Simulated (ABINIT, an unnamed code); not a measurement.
Two runs on La2O3 (P-3m1).

```xyz
5
Lattice="3.9308 0.0000 0.0000 -1.9654 3.4042 0.0000 0.0000 0.0000 6.1120" Properties=species:S:1:pos:R:3 pbc="T T T"
La    1.9654    1.1347    4.6070
La    0.0000    2.2694    1.5050
O     1.9654    1.1347    2.1643
O     0.0000    2.2694    3.9477
O     0.0000    0.0000    0.0000
```

The cell and positions are those that the Materials Project relaxed with its own functionals (PBE, PBE+U or r2SCAN), kept fixed. Spin-orbit coupling is left out unless a run names it.

The first (ABINIT, G0W0 on PBE, norm-conserving files, 3×3×2 mesh, 186 bands, screening to 176.9 eV, Godby-Needs plasmon pole) moved the gap on the mesh from 3.94 eV to 5.08 eV.

Question: What gap does the second give (unnamed code, G0W0 on PBE, norm-conserving files, 3×3×2 mesh, 186 bands, screening to 176.87 eV, Godby-Needs plasmon pole)?

5.14 eV, that is +0.05 eV from the first. The unnamed code solves the quasiparticle equation, where the first program linearises it; linearised, the unnamed code gives 5.141 eV. The starting gaps are 3.940 eV and 3.944 eV, so the corrections differ by +0.049 eV. No run here separates the causes.

In the G0W0 run levels were corrected at 3 k points alone, so a gap called «on the mesh» is the least over those, and an edge elsewhere would be missed.

A denser mesh or path gives a starting gap of 3.85 eV: the GW mesh misses a band edge, so its gaps are not the fundamental one.

Wall times in the study that this comes from, which may hold more runs than are used here (PBE, La2O3, 5 atoms), on shared hosts:

| program | run | k-mesh | cutoff | bands | empty bands | screening cutoff | frequencies | hardware | wall time |
| --- | --- | --- | --- | --- | --- | --- | --- | --- | --- |
| unnamed code | G0W0 | 3×3×2 | 1360.6 eV | – | 166 | 176.9 eV | plasmon pole | 8 threads of AMD EPYC 9R45 (Zen 5) | 4.5 s |

Each time is that of one step. Some steps read the files of earlier runs, which need not all be listed here.

[Paths, hosts, dates, memory and timing lines, banners, echoed tables and standing remarks are left out of the program output.]

[Logs are printed without paths, hosts, clocks, repeated set-up lines and the standing remarks that a program may print on its own settings, such as how far it seeks lower states.]

[Runs of the session that timed out or met a known fault of the program may be left out.]

[Hosts, paths, dates, database ids (printed as entryN), source tags and the programs' standing remarks are cut or masked in the printed files.]

[G0W0 gaps are taken among the corrected bands and points alone; a level outside them can change the order at an edge.]

[Where the unnamed code stands beside ABINIT at settings called matched, ABINIT's density can come from a denser mesh and the files from another edition; pairs whose starting gaps differed by over 0.03 eV were left out, so agreement reads better than it is.]
